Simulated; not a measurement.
# GaN (P6_3mc): In_Ga, q = +1

Aim: the structure, spin and electronic states of In_Ga in GaN (P6_3mc) with charge +1. The model is a cell of 72 host atoms with 1 Ga taken out and 1 In put in.

Calculated with an electronic-structure code; plane-wave PAW DFT, r2SCAN; relaxation and single points of a defect supercell at fixed charge in a uniform background.

### Step 1. Set-up

The cell holds 72 atoms: 35 Ga, 36 N and 1 In. Its edges and angles: a = 9.550 Å, b = 9.550 Å, c = 10.368 Å, α = 90.0°, β = 90.0°, γ = 120.0°. It derives from GaN (space group P6_3mc). Nearest the centre at fractional (0.444, 0.556, 0.500): In34 at 0.00 Å, N11 at 1.95 Å, N43 at 1.95 Å, N35 at 1.95 Å, N40 at 1.95 Å, Ga9 at 3.18 Å, Ga13 at 3.18 Å, Ga41 at 3.18 Å. The cell carries charge +1.

Coordinates:

```xyz
72
Lattice="9.5498 0.0000 0.0000 -4.7749 8.2704 0.0000 0.0000 0.0000 10.3677" Properties=species:S:1:pos:R:3 pbc="T T T"
Ga    1.5916    0.9189    2.5873
Ga    0.0000    1.8379    5.1792
N     1.5916    0.9189    4.5405
N     0.0000    1.8379    1.9486
Ga    1.5916    0.9189    7.7711
Ga    0.0000    1.8379   10.3630
N     1.5916    0.9189    9.7243
N     0.0000    1.8379    7.1324
Ga    0.0000    3.6757    2.5873
Ga   -1.5916    4.5947    5.1792
N     0.0000    3.6757    4.5405
N    -1.5916    4.5947    1.9486
Ga    0.0000    3.6757    7.7711
Ga   -1.5916    4.5947   10.3630
N     0.0000    3.6757    9.7243
N    -1.5916    4.5947    7.1324
Ga   -1.5916    6.4325    2.5873
Ga   -3.1833    7.3515    5.1792
N    -1.5916    6.4325    4.5405
N    -3.1833    7.3515    1.9486
Ga   -1.5916    6.4325    7.7711
Ga   -3.1833    7.3515   10.3630
N    -1.5916    6.4325    9.7243
N    -3.1833    7.3515    7.1324
Ga    4.7749    0.9189    2.5873
Ga    3.1833    1.8379    5.1792
N     4.7749    0.9189    4.5405
N     3.1833    1.8379    1.9486
Ga    4.7749    0.9189    7.7711
Ga    3.1833    1.8379   10.3630
N     4.7749    0.9189    9.7243
N     3.1833    1.8379    7.1324
Ga    3.1833    3.6757    2.5873
In    1.5916    4.5947    5.1792
N     3.1833    3.6757    4.5405
N     1.5916    4.5947    1.9486
Ga    3.1833    3.6757    7.7711
Ga    1.5916    4.5947   10.3630
N     3.1833    3.6757    9.7243
N     1.5916    4.5947    7.1324
Ga    1.5916    6.4325    2.5873
Ga    0.0000    7.3515    5.1792
N     1.5916    6.4325    4.5405
N     0.0000    7.3515    1.9486
Ga    1.5916    6.4325    7.7711
Ga    0.0000    7.3515   10.3630
N     1.5916    6.4325    9.7243
N     0.0000    7.3515    7.1324
Ga    7.9582    0.9189    2.5873
Ga    6.3665    1.8379    5.1792
N     7.9582    0.9189    4.5405
N     6.3665    1.8379    1.9486
Ga    7.9582    0.9189    7.7711
Ga    6.3665    1.8379   10.3630
N     7.9582    0.9189    9.7243
N     6.3665    1.8379    7.1324
Ga    6.3665    3.6757    2.5873
Ga    4.7749    4.5947    5.1792
N     6.3665    3.6757    4.5405
N     4.7749    4.5947    1.9486
Ga    6.3665    3.6757    7.7711
Ga    4.7749    4.5947   10.3630
N     6.3665    3.6757    9.7243
N     4.7749    4.5947    7.1324
Ga    4.7749    6.4325    2.5873
Ga    3.1833    7.3515    5.1792
N     4.7749    6.4325    4.5405
N     3.1833    7.3515    1.9486
Ga    4.7749    6.4325    7.7711
Ga    3.1833    7.3515   10.3630
N     4.7749    6.4325    9.7243
N     3.1833    7.3515    7.1324
```

Known beforehand: the electronic dielectric constant, (5.83, 5.83, 6.02), and the static one, (10.10, 10.10, 11.19), computed on the host (DFPT, PBEsol, on the r2SCAN cell), and a cell off the functional's own equilibrium shifts the ionic part.

The cell's shortest repeat is 9.5 Å.

The run is spin-polarised, with the moment locked to 1 μB.

### Step 2. Relaxing the atoms, r2SCAN

Each atom starts 0.05 Å or so off its site in a random direction: a symmetric start keeps its symmetry, and would miss off-centre moves and Jahn–Teller distortions. Forces are taken at one point at (¼, ¼, ¼). The cell holds 1 electron fewer than the neutral one, with a uniform background that keeps it neutral on the whole. The electron count is odd, so at least one spin is unpaired; this run locks the moment at 1 μB.

File qp1_M1.relax/input.yaml:

```yaml
crystal:
  lattice:
    - [3.18327254, 0.0, 0.0]
    - [-1.59163627, 2.75679489, 0.0]
    - [0.0, 0.0, 5.18383161]
  atoms:
    - { symbol: Ga, position: [0.66666667, 0.33333333, 0.49910624] }
    - { symbol: Ga, position: [0.33333333, 0.66666667, 0.99910624] }
    - { symbol: "N", position: [0.66666667, 0.33333333, 0.87589376] }
    - { symbol: "N", position: [0.33333333, 0.66666667, 0.37589376] }
  supercell: [3, 3, 2]
  defects: [{ substitution: { at: 33, symbol: In } }]
total_charge: 1
basis:
  ecutwfc: 500
  xc_grid: 2
hamiltonian:
  xc: r2scan
  pseudopotentials: { kind: paw, paw: { folder: soft_1 } }
kpoints:
  mp_grid: { grid: [1, 1, 1], shift: [0.25, 0.25, 0.25] }
magnetization:
  spin_polarized: true
  initial_magnetization: 1
  spin_locking: { lock_magnetization: hard }
scf:
  occupations: { method: fixed }
  max_iter: 60
output:
  forces: true
  charged_corrections: { epsilon: [5.83, 5.83, 6.02], static_epsilon: [10.1, 10.1, 11.19] }
relax:
  f_tol: 0.02
  max_steps: 80
  random_displacement: { amplitude: 0.05, seed: 100 }
checkpoint:
  write: "../qp1_M1.relax.run"
  compress: false
  write_wavefunctions: true
  write_every: 100000
```

Run with:

```
> dft run input.yaml --threads 8 --pin off --max-ram 15073MiB --backend cpu --events-out ev --progress --plain --runs-dir out
```

Numbers of over 12 decimals in the logs are rounded to 6 here.

The log of the run:

```text
[... repeated set-up lines and file paths are left out, and long positions are rounded to six places ...]
Warning: This run holds its total moment fixed (magnetization.spin_locking.lock_magnetization: hard) and mixes its density by anderson or broyden (scf.mixing.algorithm, typed or taken by auto). [...]
Engine: dft, aarch64-unknown-linux-gnu
Pseudopotentials: kind: paw
Pseudopotential: Ga, paw, valence charge 13, recommended cutoff 500 eV (meta_gga), soft_1/Ga.paw
Pseudopotential: N, paw, valence charge 5, recommended cutoff 500 eV (meta_gga), soft_1/N.paw
Pseudopotential: In, paw, valence charge 13, recommended cutoff 500 eV (meta_gga), soft_1/In.paw
Functional definition: r2SCAN
  parameter k0 = 0.174
  parameter k1 = 0.065
  parameter a1 = 4.9479
  exchange = r2scan_x(k0 = k0, k1 = k1, a1 = a1)
  correlation = r2scan_c
Crystal: 72 atoms, lattice volume = 818.845 Å³
Basis set: ecut = 500 eV, 20899 PW (Γ), exchange–correlation on 144×144×160 points (8 copies of the dense FFT grid, shifted against one another)
Bands: 396, of which v1, the nominal top of the filled ones, is band 324 counted from 1 (323 counted from 0)
Symmetry: 1 space group operations
k-points: 1
Non-local potential: Ga, projectors of the file, l = 0: 2, l = 1: 2, l = 2: 3, l = 3: 1
Non-local potential: N, projectors of the file, l = 0: 2, l = 1: 2, l = 2: 1
Non-local potential: In, projectors of the file, l = 0: 2, l = 1: 2, l = 2: 2, l = 3: 1
PAW form: soft (Blöchl's): semilocal exchange-correlation on the pseudo side does not see the compensation charge
PAW frozen core: Ga, regenerated for the run's functional (the file was generated under x = pbe(κ = 0.804, μ = 0.219515), c = pbe(β = 0.066725))
PAW frozen core: N, regenerated for the run's functional (the file was generated under x = pbe(κ = 0.804, μ = 0.219515), c = pbe(β = 0.066725))
PAW frozen core: In, regenerated for the run's functional (the file was generated under x = pbe(κ = 0.804, μ = 0.219515), c = pbe(β = 0.066725))
PAW one-centre angular grid: Ga, 590 points (default); XC on 160 Gauss nodes
PAW one-centre angular grid: N, 302 points (default); XC on 160 Gauss nodes
PAW one-centre angular grid: In, 590 points (default); XC on 160 Gauss nodes
Initial density: superposition of atomic densities (chi_scale 0.1, normalization cell, long waves kept (reshape's long-wave potential 0.08 eV rms))
Starting moments: Σ|m| = 1 μB on 72 of 72 sites
Initial wavefunctions: pseudopotential atomic-orbital guess
Functional: x = r2scan, c = r2scan; τ floored in thin density (d = 2e-4 eV/Å³)
SCF iter   1: F=—  HF=-152196.783979 eV  |F-HF|=—  |Δ(HF+E_count)|=         —  Δρ=5.98e-2 (↑5.94e-2 ↓5.98e-2)  dr2=9.07e1  dr2_τ=2.56e0  dr2_m=3.14e-2  M=1.000 μB ∫|m|=1.034 μB  β_m=1.20  ethr=3.10e-3  ⟨swp⟩=4.0  Hψ=2072  notcnv=0  defer=136
preconditioner: auto → Resta (q_TF=auto, 2.623 Å⁻¹)  ε∞=4.4  [insulator: Δε(μ)=0.052 eV  Ē_g=17.949 eV  n_scr=236 (ndim 8)  ℏωp=33.0 eV  f_vac=0.000  ε∞_Penn≈4.4]
spin=Collinear: Resta preconditioning applied to the charge; magnetization (m = ρ↑ − ρ↓) channel mixes plain (no charge-response kernel on spin).
SCF iter   2: F=—  HF=-152181.065311 eV  |F-HF|=—  |Δ(HF+E_count)|=    1.57e1  Δρ=3.80e-2 (↑3.80e-2 ↓3.76e-2)  dr2=3.26e1  dr2_τ=1.30e-1  dr2_m=1.12e-3  M=1.000 μB ∫|m|=1.224 μB  β_m=1.20  ethr=3.10e-3  ⟨swp⟩=2.0  Hψ=1528  notcnv=0  defer=136  κ⁻¹=1.0e0(r=1)
SCF iter   3: F=—  HF=-152178.113873 eV  |F-HF|=—  |Δ(HF+E_count)|=    2.95e0  Δρ=1.71e-2 (↑1.67e-2 ↓1.71e-2)  dr2=5.15e0  dr2_τ=3.00e-2  dr2_m=2.13e-3  M=1.000 μB ∫|m|=1.293 μB  β_m=1.20  ethr=3.10e-3  ⟨swp⟩=2.0  Hψ=1315  notcnv=0  defer=133  κ⁻¹=7.5e-2(r=2)
SCF iter   4: F=—  HF=-152177.948520 eV  |F-HF|=—  |Δ(HF+E_count)|=   1.65e-1  Δρ=9.28e-3 (↑9.28e-3 ↓9.14e-3)  dr2=1.60e0  dr2_τ=1.52e-2  dr2_m=3.34e-4  M=1.000 μB ∫|m|=1.257 μB  β_m=1.20  ethr=7.95e-4  ⟨swp⟩=2.0  Hψ=869  notcnv=0  defer=140  κ⁻¹=1.0e-2(r=3)
SCF iter   5: F=—  HF=-152177.843449 eV  |F-HF|=—  |Δ(HF+E_count)|=   1.05e-1  Δρ=2.51e-3 (↑2.51e-3 ↓2.33e-3)  dr2=1.01e-1  dr2_τ=6.88e-4  dr2_m=7.97e-4  M=1.000 μB ∫|m|=1.239 μB  β_m=1.20  ethr=2.47e-4  ⟨swp⟩=3.0  Hψ=1312  notcnv=0  defer=140  κ⁻¹=2.3e-4(r=4)
SCF iter   6: F=—  HF=-152177.890606 eV  |F-HF|=—  |Δ(HF+E_count)|=   4.72e-2  Δρ=1.76e-3 (↑1.47e-3 ↓1.76e-3)  dr2=3.86e-2  dr2_τ=2.99e-4  dr2_m=5.03e-4  M=1.000 μB ∫|m|=1.257 μB  β_m=1.20  ethr=1.57e-5  ⟨swp⟩=2.5  Hψ=1310  notcnv=0  defer=141  κ⁻¹=2.0e-4(r=5)
SCF iter   7: F=—  HF=-152177.910555 eV  |F-HF|=—  |Δ(HF+E_count)|=   1.99e-2  Δρ=9.48e-4 (↑9.22e-4 ↓9.48e-4)  dr2=1.53e-2  dr2_τ=7.60e-5  dr2_m=1.21e-4  M=1.000 μB ∫|m|=1.260 μB  β_m=1.20  ethr=5.96e-6  ⟨swp⟩=3.0  Hψ=1311  notcnv=0  defer=141  κ⁻¹=8.9e-5(r=6)
SCF iter   8: F=—  HF=-152177.914244 eV  |F-HF|=—  |Δ(HF+E_count)|=   3.69e-3  Δρ=3.02e-4 (↑1.90e-4 ↓3.02e-4)  dr2=1.13e-3  dr2_τ=2.31e-5  dr2_m=1.14e-4  M=1.000 μB ∫|m|=1.252 μB  β_m=1.20  ethr=2.37e-6  ⟨swp⟩=2.5  Hψ=1311  notcnv=0  defer=141  κ⁻¹=3.1e-5(r=7)
SCF iter   9: F=—  HF=-152177.914476 eV  |F-HF|=—  |Δ(HF+E_count)|=   2.32e-4  Δρ=1.33e-4 (↑1.25e-4 ↓1.33e-4)  dr2=2.17e-4  dr2_τ=2.74e-6  dr2_m=2.59e-6  M=1.000 μB ∫|m|=1.254 μB  β_m=1.20  ethr=1.74e-7  ⟨swp⟩=2.0  Hψ=1361  notcnv=0  defer=132  κ⁻¹=3.2e-6(r=8)
SCF iter  10: F=—  HF=-152177.915094 eV  |F-HF|=—  |Δ(HF+E_count)|=   6.18e-4  Δρ=7.11e-5 (↑7.11e-5 ↓6.78e-5)  dr2=5.25e-5  dr2_τ=7.62e-7  dr2_m=5.30e-7  M=1.000 μB ∫|m|=1.253 μB  β_m=1.20  ethr=3.35e-8  ⟨swp⟩=2.0  Hψ=1307  notcnv=0  defer=132  κ⁻¹=2.1e-6(r=8)
SCF iter  11: F=—  HF=-152177.915260 eV  |F-HF|=—  |Δ(HF+E_count)|=   1.65e-4  Δρ=4.27e-5 (↑4.11e-5 ↓4.27e-5)  dr2=2.21e-5  dr2_τ=2.45e-7  dr2_m=4.37e-8  M=1.000 μB ∫|m|=1.253 μB  β_m=1.20  ethr=8.11e-9  ⟨swp⟩=2.0  Hψ=1217  notcnv=0  defer=133  κ⁻¹=2.6e-6(r=8)
SCF iter  12: F=-152177.915333 eV  HF=-152177.915331 eV  |F-HF|=2.02e-6  |Δ(HF+E_count)|=   7.17e-5  Δρ=1.88e-5 (↑1.86e-5 ↓1.88e-5)  dr2=6.32e-6  dr2_τ=4.15e-8  dr2_m=4.12e-8  M=1.000 μB ∫|m|=1.254 μB  ethr=1.55e-9  ⟨swp⟩=3.0  Hψ=2094  notcnv=0
SCF 1 converged in 12 iterations: F = -152177.915333 eV  dr2 = 6.32e-6
  greatest PAW one-centre occupation: 0.994 electrons in one spin orbital (limit 2), on the Ga atom at site 45 (counted from 0), in its partial waves of l = 2
relax step   1: F+E_penalty+E_count = -152177.91533345 eV  Δ(F+E_penalty+E_count) = +0.000e0 eV  max|allowed force component| = 4.842e0 eV/Å  Δτ_max = 0.0000 Å  (12 SCF iters, dr2 threshold 1.00e-5 eV, accepted)
[... the SCF cycles and remarks between the steps are left out from here to the last step ...]
[...]
SCF iter   4: F=—  HF=-152181.012194 eV  |F-HF|=—  |Δ(HF+E_count)|=   5.22e-4  Δρ=1.76e-5 (↑1.76e-5 ↓1.73e-5)  dr2=8.26e-6  dr2_τ=4.86e-8  dr2_m=5.42e-9  M=1.000 μB ∫|m|=1.254 μB  β_m=1.20  ethr=8.95e-9  ⟨swp⟩=3.0  Hψ=1665  notcnv=0  defer=132  κ⁻¹=1.0e-2(r=3)
SCF iter   5: F=—  HF=-152181.012198 eV  |F-HF|=—  |Δ(HF+E_count)|=   3.75e-6  Δρ=7.93e-6 (↑7.88e-6 ↓7.93e-6)  dr2=2.51e-6  dr2_τ=8.06e-9  dr2_m=5.58e-9  M=1.000 μB ∫|m|=1.254 μB  β_m=1.20  ethr=1.28e-9  ⟨swp⟩=3.0  Hψ=1306  notcnv=0  defer=132  κ⁻¹=1.7e-3(r=4)
SCF iter   6: F=—  HF=-152181.012199 eV  |F-HF|=—  |Δ(HF+E_count)|=   7.78e-7  Δρ=5.12e-6 (↑4.82e-6 ↓5.12e-6)  dr2=9.08e-7  dr2_τ=3.12e-9  dr2_m=2.77e-9  M=1.000 μB ∫|m|=1.254 μB  β_m=1.20  ethr=3.87e-10  ⟨swp⟩=3.0  Hψ=1310  notcnv=0  defer=132  κ⁻¹=7.3e-4(r=5)
SCF iter   7: F=—  HF=-152181.012199 eV  |F-HF|=—  |Δ(HF+E_count)|=   1.55e-8  Δρ=1.68e-6 (↑1.56e-6 ↓1.68e-6)  dr2=8.16e-8  dr2_τ=6.17e-10  dr2_m=1.78e-9  M=1.000 μB ∫|m|=1.254 μB  β_m=1.20  ethr=1.55e-11  ⟨swp⟩=2.0  Hψ=2107  notcnv=0  κ⁻¹=1.0e-4(r=6)
SCF iter   8: F=—  HF=-152181.012199 eV  |F-HF|=—  |Δ(HF+E_count)|=   1.24e-8  Δρ=8.33e-7 (↑8.33e-7 ↓8.01e-7)  dr2=1.34e-8  dr2_τ=1.63e-10  dr2_m=7.35e-10  M=1.000 μB ∫|m|=1.254 μB  β_m=1.20  ethr=1.26e-11  ⟨swp⟩=3.0  Hψ=1634  notcnv=0  κ⁻¹=5.5e-5(r=7)
SCF iter   9: F=-152181.012199 eV  HF=-152181.012199 eV  |F-HF|=2.11e-8  |Δ(HF+E_count)|=   2.37e-8  Δρ=5.72e-7 (↑5.38e-7 ↓5.72e-7)  dr2=6.63e-9  dr2_τ=4.39e-11  dr2_m=6.60e-11  M=1.000 μB ∫|m|=1.254 μB  ethr=2.07e-12  ⟨swp⟩=2.0  Hψ=1447  notcnv=0
SCF 6 converged in 9 iterations: F = -152181.012199 eV  dr2 = 6.63e-9
relax step   6: F+E_penalty+E_count = -152181.01219905 eV  Δ(F+E_penalty+E_count) = -3.097e-4 eV  max|allowed force component| = 1.056e-2 eV/Å  Δτ_max = 0.0024 Å  (9 SCF iters, accepted)
NSCF: frozen V_eff on 1 k-points
the band table was solved once a step of the walk had ended and its energy, with any forces and stress, was formed, with the checks that follow a solve (3007 applications of the Hamiltonian). They found nothing against the state; [...]
iter 1 solved again at ethr=1.03e-12 eV; its pass at ethr=3.10e-3 eV (dr2=6.66e-9 eV) is discarded
SCF iter   1: F=—  HF=-152181.012199 eV  |F-HF|=—  |Δ(HF+E_count)|=         —  Δρ=5.72e-7 (↑5.37e-7 ↓5.72e-7)  dr2=6.60e-9  dr2_τ=4.38e-11  dr2_m=6.57e-11  M=1.000 μB ∫|m|=1.254 μB  β_m=1.20  ethr=1.03e-12  ⟨swp⟩=2.0  Hψ=2848  notcnv=0
SCF iter   2: F=-152181.012199 eV  HF=-152181.012199 eV  |F-HF|=1.16e-8  |Δ(HF+E_count)|=   1.15e-8  Δρ=4.30e-7 (↑4.30e-7 ↓4.26e-7)  dr2=3.95e-9  dr2_τ=2.18e-11  dr2_m=1.74e-12  M=1.000 μB ∫|m|=1.254 μB  ethr=1.02e-12  ⟨swp⟩=2.0  Hψ=1447  notcnv=0
SCF 7 converged in 2 iterations: F = -152181.012199 eV  dr2 = 3.95e-9
NSCF: frozen V_eff on 1 k-points
the band table was solved once a step of the walk had ended and its energy, with any forces and stress, was formed, with the checks that follow a solve (2241 applications of the Hamiltonian). They found nothing against the state; [...]
SCF converged after 2 iterations
Stability not checked: this state was not tested for a lower state beside it, because the mixer in use, unlike msr1, does not test its closes by its own steps (another_mixer; see scf.mixing.algorithm and scf.lower_state_search)
Magnetization: 1.0000 μB (324.0000 up, 323.0000 down)
Absolute magnetization: 1.2558 μB (∫|ρ↑−ρ↓|, with the PAW one-centre terms)
Spin contamination: 0.0013 ħ² per cell (⟨S²⟩ above its minimum at these occupations)
Per-site moments (μB) at R_I (Å): [(0.000643579, 0.801284), (0.000944716, 0.791152), (0.024391, 0.802188), [... 69 left out ...]
Free energy (F): -152181.012199 eV
Harris-Foulkes:  -152181.012199 eV  (|F-HF|=1.16e-8)
Internal energy: -152181.012199 eV  (E = F + TS)
E sigma→0 (E₀):  -152181.012199 eV
Fermi energy:    9.236904 (↑ 9.221558, ↓ 9.236904) eV
--- Per-component energies (eV) ---
  E_band       = -467.528227
  E_kinetic    = 8757.611962
  E_local      = -50572.543082  (includes V_loc(G=0)·N_el)
  E_nonlocal   = -1491.999162
  E_hartree    = 31882.539917
  E_xc         = -4237.837729
  E_vxc        = -5067.583740  (∫ρ·V_xc dr)
  E_paw        = -79317.046133  (= ΣΔE_a)
  E_vpaw       = -16135.660428  (= ΣTr[D̂ρ^β])
  E_aug_tail   = 0.000716  (compensation charges beyond the density's cutoff)
  E_vtau       = 277.565544  (kinetic-family band-sum trace: ∫τ·v_τ [+ j·A + Jᵃ·Aᵃ] dr)
  E_ewald      = -57178.782618
  E_core_change = -22.956070  (= ΣΔE_core)
  E_smearing   = -0.000000  (= −TS)
  E_closure    = -0.000000  (closes the sum)
  E_deformation_potential = 18.232579  (in the stress; not in F)
  Σ components = -152181.012199   (vs F -152181.012199, Δ=0.00e0)
--- Forces (eV/Å), atoms counted from 1 ---
  atom   1  Ga     0.00149929    -0.00270982     0.00172529
  atom   2  Ga    -0.00093929     0.00231990    -0.00047532
  [... 6 atoms left out ...]
  atom   9  Ga     0.00443454    -0.00248936     0.00112923
  [... 1 atom left out ...]
  atom  11  N      0.00218810     0.00357550    -0.00007749
  [... 1 atom left out ...]
  atom  13  Ga    -0.00169266    -0.00132410     0.00098475
  [... 19 atoms left out ...]
  atom  33  Ga     0.00235197    -0.00093891     0.00032195
  atom  34  In    -0.00842184     0.00226996    -0.00593213
  atom  35  N      0.00510358    -0.00720813     0.00331695
  [... 4 atoms left out ...]
  atom  40  N      0.00216959    -0.00014929    -0.00213959
  atom  41  Ga     0.00700055    -0.00219421    -0.00108989
  [... 1 atom left out ...]
  atom  43  N     -0.00172792    -0.00821281    -0.00194330
  [... 1 atom left out ...]
  atom  45  Ga     0.00007606    -0.00110932     0.00393719
  [... 27 atoms left out ...]
  max |Σ_I F_I| component: 7.57e-3 eV/Å
--- Charged-cell corrections in eV (Makov–Payne, q = +1.000 e, ε = [10.100, 10.100, 11.190]) ---
  F (periodic)     = -152181.012199  (uncorrected; the corrections below are reported, never added to it)
  E_corr1          = +0.209877  (monopole, q²α_M/2ε̄L, of the cell on which ε is isotropic)
  F Makov-Payne    = -152180.802322  (F + E_corr1; no measured alignment; for a localised charge, not one spread in a band: unchecked)
  no potential alignment in this run, which stands beside a crystal: run the host's input off dft write-host-input, and read the two finished runs by dft place-levels (neither reads a slab, a wire or a sheet, whose cell leaves a vacuum)
--- Band table (eV) ---
  k-point 0 ↑: bands = ["-7.0460", "-6.8485", "-6.8217", "-6.7569", [... 388 left out ...] "18.6908", "18.7396", "18.7954", "19.0611"]
  k-point 0 ↓: bands = ["-7.0104", "-6.8102", "-6.7867", "-6.7209", [... 388 left out ...] "18.7166", "18.7608", "18.8098", "19.0674"]
--- Relaxed structure (6 steps of the walk, 5 accepted, 0 SCFs on fresh bases) ---
  F+E_penalty+E_count = -152181.01219905 eV   max|allowed force component| = 1.056e-2 eV/Å
  atoms:
    - { symbol: Ga, position: [0.222380, 0.110875, 0.249810] }
    - { symbol: Ga, position: [0.107598, 0.220301, 0.500156] }
    [... 6 atoms left out ...]
    - { symbol: Ga, position: [0.219070, 0.442496, 0.246676] }
    [... 1 atom left out ...]
    - { symbol: N, position: [0.204489, 0.435864, 0.432683] }
    [... 1 atom left out ...]
    - { symbol: Ga, position: [0.220197, 0.443166, 0.753999] }
    [... 19 atoms left out ...]
    - { symbol: Ga, position: [0.557600, 0.442760, 0.246562] }
    - { symbol: In, position: [0.443799, 0.556754, 0.499876] }
    - { symbol: N, position: [0.563869, 0.436536, 0.432717] }
    [... 4 atoms left out ...]
    - { symbol: N, position: [0.444622, 0.555813, 0.703066] }
    - { symbol: Ga, position: [0.557864, 0.781284, 0.246684] }
    [... 1 atom left out ...]
    - { symbol: N, position: [0.564597, 0.796014, 0.432675] }
    [... 1 atom left out ...]
    - { symbol: Ga, position: [0.557274, 0.780239, 0.753968] }
    [... 27 atoms left out ...]
```

Elapsed: 4.7 min, on 8 threads of Arm Neoverse V1, shared host; peak memory 5 GiB.

Relaxation path:

```tsv
step	energy less that of the first step (eV)	largest force component (eV/Å)
1	0.0000	4.8422
2	-2.5264	1.2464
3	-3.0919	0.1185
4	-3.0851	0.2606
5	-3.0966	0.0360
6	-3.0969	0.0106
```

Relaxation step 4 was tried and not accepted.

The atoms that moved most (Å, from the sites as typed, ahead of the random displacement, the mean shift of all atoms taken out):

```tsv
atom	dx	dy	dz	length
N43	0.001	0.147	-0.058	0.158
N11	-0.127	-0.074	-0.057	0.158
N40	0.002	-0.001	0.154	0.154
N35	0.119	-0.069	-0.057	0.149
Ga37	0.021	-0.012	0.042	0.049
Ga33	0.029	-0.017	-0.034	0.048
Ga13	-0.012	-0.014	0.043	0.047
Ga45	0.006	0.017	0.043	0.047
```

The largest force component ends at 0.0106 eV/Å, within the tolerance of 0.02 eV/Å. The energy fell by 3.10 eV, counted from the randomly displaced start.

Neighbours of In34 at the end:

```tsv
atom	distance (Å)
N43	2.098
N11	2.098
N35	2.106
N40	2.107
Ga42	3.203
Ga10	3.204
Ga66	3.211
N36	3.211
Ga2	3.212
Ga58	3.213
Ga26	3.214
Ga41	3.215
Ga9	3.216
Ga45	3.218
Ga13	3.219
Ga33	3.232
```

(Part 1 of 2 ends here.)

[Logs are printed without paths, hosts, clocks, repeated set-up lines and the standing remarks that a program may print on its own settings, such as how far it seeks lower states.]

[Hosts, paths, dates, database ids (printed as entryN), source tags and the programs' standing remarks are cut or masked in the printed files.]

[A defect's name tells the site on which it was built; relaxed atoms can leave that site.]

[For some hosts the program warned that the k-mesh of the response run may be too coarse for force constants and the static dielectric constant; such warnings are not shown here.]
